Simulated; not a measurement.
# Mg_Ga (0) in a 128-atom cell of GaN (P6_3mc)

One charge state (0) of a substitutional impurity in GaN (P6_3mc), run in a cell of 128 host atoms with 1 Ga taken out and 1 Mg put in.

Method: plane-wave PAW DFT, PBEsol and HSE06 form with 0.31 exact exchange; relaxation and single points of a defect supercell.

Most raw output is cut from this account.

In doubt: the hybrid run may have settled on a false gap or state (steps 4, 5), so the values of those runs are not to be relied on.

### Step 1. Starting point

The cell holds 128 atoms: 63 Ga, 64 N and 1 Mg. Cell: a = 15.133 Å, b = 15.133 Å, c = 12.160 Å, α = 125.7°, β = 125.7°, γ = 93.6°. It derives from GaN (space group P6_3mc). Nearest the centre at fractional (0.416, 0.583, 0.500): Mg55 at 0.00 Å, N59 at 1.95 Å, N12 at 1.95 Å, N121 at 1.95 Å, N125 at 1.95 Å, Ga49 at 3.18 Å, Ga52 at 3.18 Å, Ga35 at 3.18 Å.

Screening for the image-charge correction: ε∞ = (5.83, 5.83, 6.01), ε0 = (10.10, 10.10, 11.21), computed on the host (DFPT, PBEsol).

The cell's shortest repeat is 12.2 Å.

Spin is on, and the cell's moment is fixed at 1 μB.

### Step 2. Geometry, PBEsol

Each atom starts 0.05 Å or so off its site in a random direction: a symmetric start keeps its symmetry, and would miss off-centre moves and Jahn–Teller distortions. Forces are taken at one point at (¼, ¼, ¼). The electron count is odd, so at least one spin is unpaired; this run locks the moment at 1 μB.

File q0_M1.relax/input.yaml:

```yaml
crystal:
  lattice:
    - [-4.77745765, 2.75826646, 5.17873733]
    - [4.77745765, -2.75826646, 5.17873733]
    - [1.59248588, 2.75826646, -5.17873733]
  atoms:
    - { symbol: Ga, position: [0.416111, 0.082777, 0.0] }
    - { symbol: Ga, position: [0.416111, 0.582777, 0.5] }
    - { symbol: Ga, position: [0.916111, 0.082777, 0.5] }
    - { symbol: Ga, position: [0.916111, 0.582777, 0.0] }
    - { symbol: Ga, position: [0.332777, 0.166111, 0.5] }
    - { symbol: Ga, position: [0.332777, 0.666111, 0.0] }
    - { symbol: Ga, position: [0.832777, 0.166111, 0.0] }
    - { symbol: Ga, position: [0.832777, 0.666111, 0.5] }
    - { symbol: "N", position: [0.104723, 0.271389, 0.5] }
    - { symbol: "N", position: [0.104723, 0.771389, 0.0] }
    - { symbol: "N", position: [0.604723, 0.271389, 0.0] }
    - { symbol: "N", position: [0.604723, 0.771389, 0.5] }
    - { symbol: "N", position: [0.021389, 0.354723, 0.0] }
    - { symbol: "N", position: [0.021389, 0.854723, 0.5] }
    - { symbol: "N", position: [0.521389, 0.354723, 0.5] }
    - { symbol: "N", position: [0.521389, 0.854723, 0.0] }
  supercell: [2, 2, 2]
  defects: [{ substitution: { at: 54, symbol: Mg } }]
basis:
  ecutwfc: 420
  xc_grid: 2
hamiltonian:
  xc: pbesol
  pseudopotentials: { kind: paw, paw: { folder: soft_1 }, xc_functional: pbe }
kpoints:
  mp_grid: { grid: [1, 1, 1], shift: [0.25, 0.25, 0.25] }
magnetization:
  spin_polarized: true
  initial_magnetization: 1
  spin_locking: { lock_magnetization: hard }
scf:
  occupations: { method: fixed }
  max_iter: 80
output:
  forces: true
  charged_corrections:
    epsilon: [5.83, 5.83, 6.01]
    static_epsilon: [10.1, 10.1, 11.21]
    defect_position: [0.416389, 0.583055, 0.5]
relax:
  f_tol: 0.02
  max_steps: 60
  random_displacement: { amplitude: 0.05, seed: 12 }
checkpoint:
  write: "../q0_M1.relax.run"
  compress: false
  write_wavefunctions: true
  write_every: 100000
```

Started as:

```bash
dft run input.yaml --threads 32 --pin off --max-ram 84787MiB --backend cuda --events-out ev --progress --plain --runs-dir out --max-vram 78GiB
```

Elapsed: 17 s, on 1 × NVIDIA GB200 with 32 threads of Arm Neoverse V2, shared host; peak memory 3.6 GiB; 43 s of CPU time.

Step by step:

| step | energy less that of the first step (eV) | largest force component (eV/Å) |
| --- | --- | --- |
| 1 | 0.0000 | 2.4627 |
| 2 | -2.3032 | 1.3689 |
| 3 | -3.1705 | 0.1537 |
| 4 | -3.1760 | 0.0469 |
| 5 | -3.1764 | 0.0114 |

The atoms that moved most (Å, from the sites as typed, ahead of the random displacement, the mean shift of all atoms taken out):

| atom | dx | dy | dz | length |
| --- | --- | --- | --- | --- |
| N12 | -0.083 | -0.048 | -0.034 | 0.102 |
| N121 | 0.000 | 0.096 | -0.034 | 0.101 |
| N59 | 0.075 | -0.043 | -0.031 | 0.092 |
| N125 | -0.003 | 0.001 | 0.076 | 0.076 |
| Ga37 | 0.017 | 0.008 | -0.006 | 0.020 |
| Ga51 | -0.008 | 0.016 | 0.008 | 0.020 |
| Ga56 | 0.001 | -0.019 | -0.006 | 0.020 |
| Ga2 | -0.018 | -0.001 | 0.008 | 0.020 |

The largest force component ends at 0.0114 eV/Å, within the tolerance of 0.02 eV/Å. The energy fell by 3.18 eV, counted from the randomly displaced start.

Neighbours of Mg55 at the end:

| atom | distance (Å) |
| --- | --- |
| N59 | 2.026 |
| N125 | 2.037 |
| N12 | 2.049 |
| N121 | 2.050 |
| Ga49 | 3.158 |
| Ga52 | 3.172 |
| Ga2 | 3.175 |
| Ga51 | 3.176 |
| Ga56 | 3.178 |
| Ga37 | 3.178 |
| Ga6 | 3.182 |
| Ga102 | 3.183 |
| Ga114 | 3.185 |
| Ga35 | 3.185 |
| Ga8 | 3.195 |
| Ga117 | 3.195 |

### Step 3. Single point

Defect states can disperse in a cell of this size, so the energy is taken again at a 2×2×2 shifted mesh, on the relaxed structure. This run also reports how far each state near the gap is spread, and the spin density at the nuclei.

The sampling is now a 2×2×2 shifted mesh.

File q0_M1.semi/input.yaml:

```yaml
crystal:
  checkpoint: "../q0_M1.relax.run"
  host: checkpoint
basis:
  ecutwfc: 420
  xc_grid: 2
hamiltonian:
  xc: pbesol
  pseudopotentials: { kind: paw, paw: { folder: soft_1 }, xc_functional: pbe }
kpoints:
  mp_grid: { grid: [2, 2, 2], shift: [0.5, 0.5, 0.5] }
magnetization:
  spin_polarized: true
  initial_magnetization: 1
  spin_locking: { lock_magnetization: hard }
scf:
  occupations: { method: fixed }
  max_iter: 80
output:
  forces: true
  charged_corrections:
    epsilon: [5.83, 5.83, 6.01]
    static_epsilon: [10.1, 10.1, 11.21]
    defect_position: [0.416389, 0.583055, 0.5]
  eigenvalues: true
  eigenstates: { localisation: true }
  efg: {}
checkpoint:
  read: "../q0_M1.relax.run"
  write: "../q0_M1.semi.run"
  compress: false
  write_wavefunctions: false
  write_every: 100000
```

The job ended after 20 s (1 × NVIDIA GB200 with 32 threads; peak memory 3.9 GiB).

Under PBEsol at a 2×2×2 shifted mesh the largest force component on this structure is 0.14 eV/Å, so it isn't at rest in these settings.

States next to the filling edge at the first k-point, on the run's own zero (eigenstates.tsv). The participation number counts the atoms that a state is spread over, of 128; bands count from 0.

| spin | band | energy (eV) | occupation | participation | largest share on | share |
| --- | --- | --- | --- | --- | --- | --- |
| down | 568 | 9.014 | 1.00 | 66.8 | N13 | 0.03 |
| down | 569 | 9.075 | 1.00 | 46.1 | N125 | 0.09 |
| down | 570 | 9.144 | 1.00 | 41.4 | N12 | 0.07 |
| down | 571 | 9.252 | 1.00 | 72.7 | N59 | 0.04 |
| down | 572 | 9.339 | 1.00 | 38.5 | N125 | 0.11 |
| down | 573 | 9.346 | 1.00 | 59.2 | N41 | 0.03 |
| down | 574 | 9.481 | 0.00 | 28.5 | N12 | 0.10 |
| down | 575 | 12.711 | 0.00 | 104.2 | N93 | 0.01 |
| down | 576 | 12.775 | 0.00 | 105.8 | N9 | 0.01 |
| down | 577 | 13.683 | 0.00 | 113.4 | N48 | 0.01 |
| down | 578 | 13.699 | 0.00 | 110.6 | N29 | 0.01 |
| up | 569 | 9.058 | 1.00 | 46.7 | N125 | 0.09 |
| up | 570 | 9.092 | 1.00 | 42.3 | N12 | 0.07 |
| up | 571 | 9.236 | 1.00 | 74.4 | N59 | 0.03 |
| up | 572 | 9.319 | 1.00 | 40.2 | N125 | 0.11 |
| up | 573 | 9.325 | 1.00 | 59.0 | N41 | 0.03 |
| up | 574 | 9.415 | 1.00 | 37.5 | N12 | 0.07 |
| up | 575 | 12.700 | 0.00 | 104.2 | N93 | 0.01 |
| up | 576 | 12.763 | 0.00 | 105.7 | N9 | 0.01 |
| up | 577 | 13.668 | 0.00 | 113.4 | N48 | 0.01 |
| up | 578 | 13.686 | 0.00 | 110.8 | N29 | 0.01 |
| up | 579 | 13.784 | 0.00 | 89.9 | Ga86 | 0.02 |

The largest moments in the atoms' spheres: N12 0.06, N121 0.06, N59 0.04, N25 0.03, N108 0.03, N32 0.03 μB.

Contact couplings A = (2/3) μ0 ge μB gN μN ρs / (2S h), for each element's most abundant magnetic isotope:

| atom | isotope | distance from the centre (Å) | contact spin density (e/Å³) | A (MHz) |
| --- | --- | --- | --- | --- |
| Ga6 | 69Ga | 3.18 | -0.172 | -27.4 |
| Ga102 | 69Ga | 3.18 | -0.172 | -27.4 |
| Ga2 | 69Ga | 3.18 | -0.158 | -25.2 |
| Ga51 | 69Ga | 3.18 | -0.158 | -25.2 |
| Ga8 | 69Ga | 3.19 | -0.151 | -24.0 |
| Ga117 | 69Ga | 3.19 | -0.151 | -24.0 |
| Ga87 | 69Ga | 6.37 | -0.126 | -20.1 |
| Ga49 | 69Ga | 3.17 | -0.123 | -19.7 |
| Ga37 | 69Ga | 3.19 | -0.120 | -19.2 |
| Ga56 | 69Ga | 3.19 | -0.120 | -19.2 |

### Step 4. Relaxation, HSE06 form with 0.31 exact exchange

A change of functional changes the forces, most of all where a carrier localises, so the structure is relaxed again under HSE06 form with 0.31 exact exchange.

The sampling is now the zone centre alone.

File q0_M1.hrelax/input.yaml:

```yaml
crystal:
  checkpoint: "../q0_M1.relax.run"
  host: checkpoint
basis:
  ecutwfc: 420
  xc_grid: 2
hamiltonian:
  xc: { preset: hse06, exx: 0.31 }
  pseudopotentials: { kind: paw, paw: { folder: soft_1 } }
kpoints:
  mp_grid: { grid: [1, 1, 1] }
magnetization:
  spin_polarized: true
  initial_magnetization: 1
  spin_locking: { lock_magnetization: hard }
scf:
  occupations: { method: fixed }
  max_iter: 80
output:
  forces: true
  charged_corrections:
    epsilon: [5.83, 5.83, 6.01]
    static_epsilon: [10.1, 10.1, 11.21]
    defect_position: [0.416389, 0.583055, 0.5]
relax:
  f_tol: 0.02
  max_steps: 40
  escape_saddle: false
checkpoint:
  read: "../q0_M1.relax.run"
  write: "../q0_M1.hrelax.run"
  compress: false
  write_wavefunctions: true
  write_every: 100000
```

Elapsed: 1.8 min, on 1 × NVIDIA GB200 with 32 threads; peak memory 3.7 GiB.

Relaxation path:

| step | energy less that of the first step (eV) | largest force component (eV/Å) |
| --- | --- | --- |
| 1 | 0.0000 | 0.0783 |
| 2 | -0.0072 | 0.0453 |
| 3 | 0.1162 | 0.3769 |
| 4 | -0.0088 | 0.0072 |

Relaxation step 3 was tried and not accepted.

The largest force component ends at 0.0072 eV/Å, within the tolerance of 0.02 eV/Å. The energy fell by 0.01 eV.

Neighbours of Mg55 at the end:

| atom | distance (Å) |
| --- | --- |
| N59 | 2.023 |
| N125 | 2.041 |
| N121 | 2.057 |
| N12 | 2.057 |
| Ga49 | 3.163 |
| Ga52 | 3.172 |
| Ga37 | 3.175 |
| Ga56 | 3.175 |
| Ga51 | 3.180 |
| Ga2 | 3.180 |
| Ga35 | 3.183 |
| Ga114 | 3.183 |
| Ga6 | 3.183 |
| Ga102 | 3.183 |
| Ga8 | 3.202 |
| Ga117 | 3.202 |

### Step 5. Single point on the relaxed structure

This run also reports how far each state near the gap is spread, and the spin density at the nuclei.

File q0_M1.hyb/input.yaml:

```yaml
crystal:
  checkpoint: "../q0_M1.hrelax.run"
  host: checkpoint
basis:
  ecutwfc: 420
  xc_grid: 2
hamiltonian:
  xc: { preset: hse06, exx: 0.31 }
  pseudopotentials: { kind: paw, paw: { folder: soft_1 } }
kpoints:
  mp_grid: { grid: [1, 1, 1] }
magnetization:
  spin_polarized: true
  initial_magnetization: 1
  spin_locking: { lock_magnetization: hard }
scf:
  occupations: { method: fixed }
  max_iter: 80
output:
  forces: true
  charged_corrections:
    epsilon: [5.83, 5.83, 6.01]
    static_epsilon: [10.1, 10.1, 11.21]
    defect_position: [0.416389, 0.583055, 0.5]
  eigenvalues: true
  eigenstates: { localisation: true }
  efg: {}
checkpoint:
  read: "../q0_M1.hrelax.run"
  write: "../q0_M1.hyb.run"
  compress: false
  write_wavefunctions: false
  write_every: 100000
```

Wall time 75 s (1 × NVIDIA GB200 with 32 threads); peak memory 4 GiB; 7.5 min of CPU time.

Under HSE06 form with 0.31 exact exchange at the zone centre alone, the highest filled state is spin down, spread over 73 of 128 atoms, and the lowest empty one, 0.33 eV above it, is spin down, spread over 29 of 128 atoms.

The largest moments in the atoms' spheres: N121 0.11, N12 0.11, N25 0.06, N108 0.06, N32 0.03, N11 0.03 μB.

Isotropic hyperfine couplings from the contact spin densities (Fermi contact term with core polarisation, no dipolar part), the largest:

| atom | isotope | distance from the centre (Å) | contact spin density (e/Å³) | A (MHz) |
| --- | --- | --- | --- | --- |
| Ga6 | 69Ga | 3.18 | -0.556 | -88.7 |
| Ga102 | 69Ga | 3.18 | -0.556 | -88.7 |
| Ga87 | 69Ga | 6.37 | -0.459 | -73.1 |
| Ga2 | 69Ga | 3.18 | -0.352 | -56.1 |
| Ga51 | 69Ga | 3.18 | -0.352 | -56.1 |

### Step 6. Single point

The energy is taken again at one point at (¼, ¼, ¼), on the same structure.

The sampling is now one point at (¼, ¼, ¼).

q0_M1.hybq/input.yaml, as its differences from q0_M1.hyb/input.yaml of step 5:

```diff
@@ -10,3 +10,3 @@
 kpoints:
-  mp_grid: { grid: [1, 1, 1] }
+  mp_grid: { grid: [1, 1, 1], shift: [0.25, 0.25, 0.25] }
 magnetization:
@@ -25,7 +25,5 @@
   eigenvalues: true
-  eigenstates: { localisation: true }
-  efg: {}
 checkpoint:
   read: "../q0_M1.hrelax.run"
-  write: "../q0_M1.hyb.run"
+  write: "../q0_M1.hybq.run"
   compress: false
```

It took 83 s on 1 × NVIDIA GB200 with 32 threads; peak memory 6.6 GiB.

Under HSE06 form with 0.31 exact exchange at one point at (¼, ¼, ¼) the largest force component on this structure is 0.24 eV/Å, so it isn't at rest in these settings. Filled and empty levels lie 0.45 eV apart.

The largest moments in the atoms' spheres: N12 0.16, N121 0.16, N25 0.09, N108 0.09, N32 0.04, N13 0.03 μB.

From the caveats of place-levels on the HSE06 form with 0.31 exact exchange run of this state at one point at (¼, ¼, ¼), each cut to its opening words:

- charge 0 (1 μB): flagged: gap may close across zone
- charge 0 (1 μB): flagged: stability check not made

### Step 7. Results

```yaml
charge: 0
total_moment: 1.00 μB, locked in the input
energy_gained_in_the_first_finished_relaxation_of_this_state_as_set_up: 3.18 eV, from the randomly displaced start
largest_displacement_from_the_ideal_sites_hse06_form_with_0p31_exact_exchange: 0.11 Å, counted against the far atoms
neighbours_of_mg55_hse06_form_with_0p31_exact_exchange: N 2.02, N 2.04, N 2.06, N 2.06, Ga 3.16, Ga 3.17, Ga 3.17, Ga 3.17, Ga 3.18, Ga 3.18, Ga 3.18, Ga 3.18, Ga 3.18, Ga 3.18 Å
move_of_mg55_off_its_site: 0.02 Å
states_at_the_filling_edge_pbesol_2x2x2_shifted_mesh: highest filled above lowest empty
largest_moment_in_an_atom_s_sphere_pbesol_2x2x2_shifted_mesh: 0.06 μB on N12, 2.0 Å from the centre; 1 other comes within a tenth of that
highest_filled_state_at_the_first_k_point_hse06_form_with_0p31_exact_exchange_zone_centre_alone: spin down, spread over 73 of 128 atoms
lowest_empty_state_at_the_first_k_point_hse06_form_with_0p31_exact_exchange_zone_centre_alone: 0.33 eV above it, spin down, spread over 29 of 128 atoms
largest_moment_in_an_atom_s_sphere_hse06_form_with_0p31_exact_exchange_zone_centre_alone: 0.11 μB on N121, 2.1 Å from the centre; 1 other comes within a tenth of that
largest_contact_hyperfine_coupling_hse06_form_with_0p31_exact_exchange_zone_centre_alone: -89 MHz (69Ga, Ga6)
largest_moment_in_an_atom_s_sphere_hse06_form_with_0p31_exact_exchange_one_point_at: 0.16 μB on N12, 2.1 Å from the centre; 1 other comes within a tenth of that
```

**Reading.** At charge 0 the cell relaxes by 3.18 eV from its start (a figure that depends in part on that start) in its first finished relaxation; after the last one (HSE06 form with 0.31 exact exchange) atoms stand up to 0.11 Å from the ideal sites; at the first k-point (HSE06 form with 0.31 exact exchange, zone centre alone) the highest filled state is spread over 73 of 128 atoms and the lowest empty one lies 0.33 eV above it. place-levels (HSE06 form with 0.31 exact exchange) holds charge 0 at 1 μB, and puts (0/−1) at 0.22 eV above the valence top, with a gap of 3.50 eV. The energy fell by 3.176 eV from the randomly displaced start; against the sites as typed, N12 ends farthest off, by 0.10 Å, once the mean shift is taken out. Under PBEsol at a 2×2×2 shifted mesh the largest force component on this structure is 0.14 eV/Å, so it isn't at rest in these settings. Under PBEsol at a 2×2×2 shifted mesh, the highest filled level lies above the lowest empty one, over k-points or spin channels, which fixed occupations don't describe. Under HSE06 form with 0.31 exact exchange, from the first step to the last the energy fell by 0.009 eV, and the largest move was 0.008 Å (N12 and 1 other atom alike). Keep in mind (HSE06 form with 0.31 exact exchange results): sampling at the zone centre alone can move energies of charged and open-shell states by tenths of an eV or more in cells of this size.

[Logs are printed without paths, hosts, clocks, repeated set-up lines and the standing remarks that a program may print on its own settings, such as how far it seeks lower states.]

[Hosts, paths, dates, database ids (printed as entryN), source tags and the programs' standing remarks are cut or masked in the printed files.]

[A defect's name tells the site on which it was built; relaxed atoms can leave that site.]

[For some hosts the program warned that the k-mesh of the response run may be too coarse for force constants and the static dielectric constant; such warnings are not shown here.]
